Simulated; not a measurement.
# FePt3 (Isoferroplatinum): parallel and opposed starts

Wanted: the moments of FePt3 (Isoferroplatinum) and the energy of each order that was tried.

Calculated with an electronic-structure code; PBEsol; plane-wave spin-polarised DFT, collinear, default PAW files, self-consistent single point.

This is a report of a sequence of runs, with most program output left out.

In doubt: couplings from runs with rigid moments are approximate, which bears on exchange couplings and what follows from them.

## Step 1: The starting structure

Symmetry: Pm-3m, No. 221, cubic system. Conventional cell: a = 3.864 Å, b = 3.864 Å, c = 3.864 Å, α = 90.00°, β = 90.00°, γ = 90.00°. Fe has 12 Pt at 2.73 Å nearest. Nearest to Pt lie 4 Fe at 2.73 Å and 8 Pt at 2.73 Å. Farther neighbours are not listed.

## Step 2: Order 1, typed as ferro +

The density is converged from the given moments; the state reached depends on that start.

All moments start parallel, the simplest order.

Input file input.yaml:

```yaml
crystal:
  lattice:
    - [3.864, 0.0, 0.0]
    - [0.0, 3.864, 0.0]
    - [0.0, 0.0, 3.864]
  atoms:
    - { symbol: Fe, position: [0.0, 0.0, 0.0], spin: 2.8 }
    - { symbol: Pt, position: [0.0, 0.5, 0.5] }
    - { symbol: Pt, position: [0.5, 0.0, 0.5] }
    - { symbol: Pt, position: [0.5, 0.5, 0.0] }
magnetization:
  spin_polarized: true
kpoints:
  mp_grid: { grid: [12, 12, 12] }
hamiltonian:
  xc: pbesol
scf:
  occupations: { method: fermi_dirac, width: 0.05 }
  lower_state_search: "off"
checkpoint:
  write: ground.run
  compress: false
  write_wavefunctions: false
  write_every: 100000
```

Run with:

```console
$ dft run input.yaml --threads 4 --pin off --max-ram 8192MiB --backend cpu --events-out ev --progress --plain --runs-dir out
```

Run time: 20 s. Hardware: 4 threads of Intel Xeon Platinum 8259CL at 2.50GHz (Skylake/Cascade Lake), shared host; peak memory 0.62 GiB; 58 s of CPU time.

Site moment by atom:

| atom | site moment (μB) |
| --- | --- |
| Fe1 | 3.26 |
| Pt2 | 0.37 |
| Pt3 | 0.37 |
| Pt4 | 0.37 |

The run ends ferromagnetic, with moments up to 3.26 μB.

## Step 3: Order 2, typed as antiferro q=(0,0,1/2) +−

Wavevectors q are in fractions of the reciprocal vectors of the first cell as typed.

Opposed moments come next; the k mesh has the same density, so that energies compare.

This order needs a doubled cell of 8 atoms.

input.yaml, the sections that differ from step 2:

```yaml
crystal:
  lattice:
    - [3.864, 0.0, 0.0]
    - [0.0, 3.864, 0.0]
    - [0.0, 0.0, 7.728]
  atoms:
    - { symbol: Fe, position: [0.0, 0.0, 0.0], spin: 2.8 }
    - { symbol: Fe, position: [0.0, 0.0, 0.5], spin: -2.8 }
    - { symbol: Pt, position: [0.0, 0.5, 0.25] }
    - { symbol: Pt, position: [0.0, 0.5, 0.75] }
    - { symbol: Pt, position: [0.5, 0.0, 0.25] }
    - { symbol: Pt, position: [0.5, 0.0, 0.75] }
    - { symbol: Pt, position: [0.5, 0.5, 0.0] }
    - { symbol: Pt, position: [0.5, 0.5, 0.5] }
kpoints:
  mp_grid: { grid: [12, 12, 6] }
# magnetization, hamiltonian, scf, checkpoint: as in step 2
```

The job ended after 38 s (4 threads; peak memory 1.5 GiB; 2.4 min of CPU time).

Site moment by atom:

| atom | site moment (μB) |
| --- | --- |
| Fe1 | 3.28 |
| Fe2 | -3.28 |
| Pt3 | 0.00 |
| Pt4 | 0.00 |
| Pt5 | 0.00 |
| Pt6 | 0.00 |
| Pt7 | 0.15 |
| Pt8 | -0.15 |

The run ends antiferromagnetic, with moments up to 3.28 μB, 19.2 meV an atom below the first run in free energy.

## Step 4: Start 3: antiferro q=(0,1/2,1/2) +−

The cell is doubled to 8 atoms to hold this order.

This run holds the same structure in another cell (b 3.864 → 7.728 Å, c 7.728 → 5.465 Å, α 90.0 → 45.0°).

input.yaml, the sections that differ from step 3:

```yaml
crystal:
  lattice:
    - [3.864, 0.0, 0.0]
    - [0.0, 7.728, 0.0]
    - [0.0, 3.864, 3.864]
  atoms:
    - { symbol: Fe, position: [0.0, 0.0, 0.0], spin: 2.8 }
    - { symbol: Fe, position: [0.0, 0.5, 0.0], spin: -2.8 }
    - { symbol: Pt, position: [0.0, 0.0, 0.5] }
    - { symbol: Pt, position: [0.0, 0.5, 0.5] }
    - { symbol: Pt, position: [0.5, 0.75, 0.5] }
    - { symbol: Pt, position: [0.5, 0.25, 0.5] }
    - { symbol: Pt, position: [0.5, 0.25, 0.0] }
    - { symbol: Pt, position: [0.5, 0.75, 0.0] }
kpoints:
  mp_grid: { grid: [12, 6, 12] }
# magnetization, hamiltonian, scf, checkpoint: as in step 3
```

Wall time 40 s (4 threads); peak memory 1.5 GiB.

Site moment by atom:

| atom | site moment (μB) |
| --- | --- |
| Fe1 | 3.25 |
| Fe2 | -3.25 |
| Pt3 | 0.00 |
| Pt4 | 0.00 |
| Pt5 | 0.00 |
| Pt6 | 0.00 |
| Pt7 | 0.00 |
| Pt8 | 0.00 |

The run ends antiferromagnetic, with moments up to 3.25 μB, 23.9 meV an atom below the first run in free energy.

## Step 5: Start 4: antiferro q=(1/2,1/2,1/2) +−

This order needs a doubled cell of 8 atoms.

This run holds the same structure in another cell (a 3.864 → 7.728 Å, b 7.728 → 5.465 Å, α 45.0 → 60.0°, β 90.0 → 45.0°, γ 90.0 → 45.0°).

input.yaml, the sections that differ from step 4:

```yaml
crystal:
  lattice:
    - [7.728, 0.0, 0.0]
    - [3.864, 3.864, 0.0]
    - [3.864, 0.0, 3.864]
  atoms:
    - { symbol: Fe, position: [0.0, 0.0, 0.0], spin: 2.8 }
    - { symbol: Fe, position: [0.5, 0.0, 0.0], spin: -2.8 }
    - { symbol: Pt, position: [0.5, 0.5, 0.5] }
    - { symbol: Pt, position: [0.0, 0.5, 0.5] }
    - { symbol: Pt, position: [0.0, 0.0, 0.5] }
    - { symbol: Pt, position: [0.5, 0.0, 0.5] }
    - { symbol: Pt, position: [0.0, 0.5, 0.0] }
    - { symbol: Pt, position: [0.5, 0.5, 0.0] }
kpoints:
  mp_grid: { grid: [6, 12, 12] }
# magnetization, hamiltonian, scf, checkpoint: as in step 4
```

Run time: 15 s. Hardware: 4 threads; peak memory 0.96 GiB; 54 s of CPU time.

The run ends antiferromagnetic, with moments up to 3.32 μB, 2.70 meV an atom above the first run in free energy.

## Step 6: Ranking

Lowest of the starts tried; no proof of the ground state. Ranking, by row:

| typed order | final state | order kept | energy over the lowest (meV an atom) | energy (meV a magnetic atom) | largest moment (μB) | net moment (μB a cell) | atoms |
| --- | --- | --- | --- | --- | --- | --- | --- |
| antiferro q=(0,1/2,1/2) +- | antiferromagnetic | yes | 0 | 0 | 3.254 | 0 | 8 |
| antiferro q=(0,0,1/2) +- | antiferromagnetic | yes | 4.69 | 18.76 | 3.278 | 0 | 8 |
| ferro + | ferromagnetic | yes | 23.86 | 95.44 | 3.256 | 4.332 | 4 |
| antiferro q=(1/2,1/2,1/2) +- | antiferromagnetic | yes | 26.56 | 106.2 | 3.324 | 0 | 8 |

## Step 7: Against a Heisenberg model

Couplings from a run on the lowest state (rigid moments), the nearest shells, then any above a tenth of the largest J:

| pair | distance (Å) | mean J (meV) | range within the shell (meV) |
| --- | --- | --- | --- |
| Fe–Fe | 3.86 | -1.99 | 4.1 |
| Fe–Fe | 5.46 | -6.69 | 3.3 |
| Fe–Fe | 6.69 | -0.117 | 0 |
| Fe–Fe | 7.73 | 0.538 | 0.50 |
| Fe–Fe | 8.64 | 0.00928 | 0.61 |
| Fe–Fe | 9.46 | 0.230 | 0.48 |

With E = −Σ J e·e over ordered pairs, summed pair by pair out to 10.93 Å, the orders cost (meV a magnetic atom):

| typed order | self-consistent | from the couplings |
| --- | --- | --- |
| antiferro q=(0,1/2,1/2) +- | 0.0 | 0.0 |
| antiferro q=(0,0,1/2) +- | 18.8 | -9.3 |
| ferro + | 95.4 | 109.5 |
| antiferro q=(1/2,1/2,1/2) +- | 106.2 | 84.2 |

## Step 8: What came out

```json
{
 "lowest state found": "antiferromagnetic (typed antiferro q=(0,1/2,1/2) +−)",
 "largest site moment in that state": "3.25 μB",
 "net moment a cell in that state": "0 μB",
 "next state": "antiferromagnetic, 18.8 meV a magnetic atom higher"
}
```

**Reading.** Of the runs that finished, the antiferromagnetic state from the start «antiferro q=(0,1/2,1/2) +−» lies lowest, with moments up to 3.25 μB, 19 meV a magnetic atom below the next, another antiferromagnetic state. The moments on Fe change by no more than 3 % between the orders, so they keep their size. A coupling run on the lowest state with moments reads a negative rotation (-20 meV a cell at q = (0.17, 0.00, -0.50) of its cell, a point of a coarse mesh), so another order, collinear or not, may lie lower; for orders in the ranking the self-consistent energies outweigh this reading. The couplings rank the orders otherwise than the self-consistent runs; why was not tested.

What this leaves open: Only free energies at a smearing of 0.05 eV are compared; with states at the Fermi level the differences shift at zero width. Only 4 distinct collinear end states were compared; further patterns, canted and longer-period orders are not in the ranking. The cell is a database entry; whether it is the phase that this substance takes at low temperature was not checked, so the results belong to this structure alone. The program's own search for lower states was off in the run that this rests on.

[Logs and program files are shortened in this print: banners, set-up blocks, solver, clock and traceback lines can be left out without a mark of their own.]

[Logs are printed without paths, hosts, clocks, repeated set-up lines and the standing remarks that a program may print on its own settings, such as how far it seeks lower states.]

[Hosts, paths, dates, database ids (printed as entryN), source tags and the programs' standing remarks are cut or masked in the printed files.]

[Where a cell is said to come from a database of computed structures, the database is the Materials Project.]
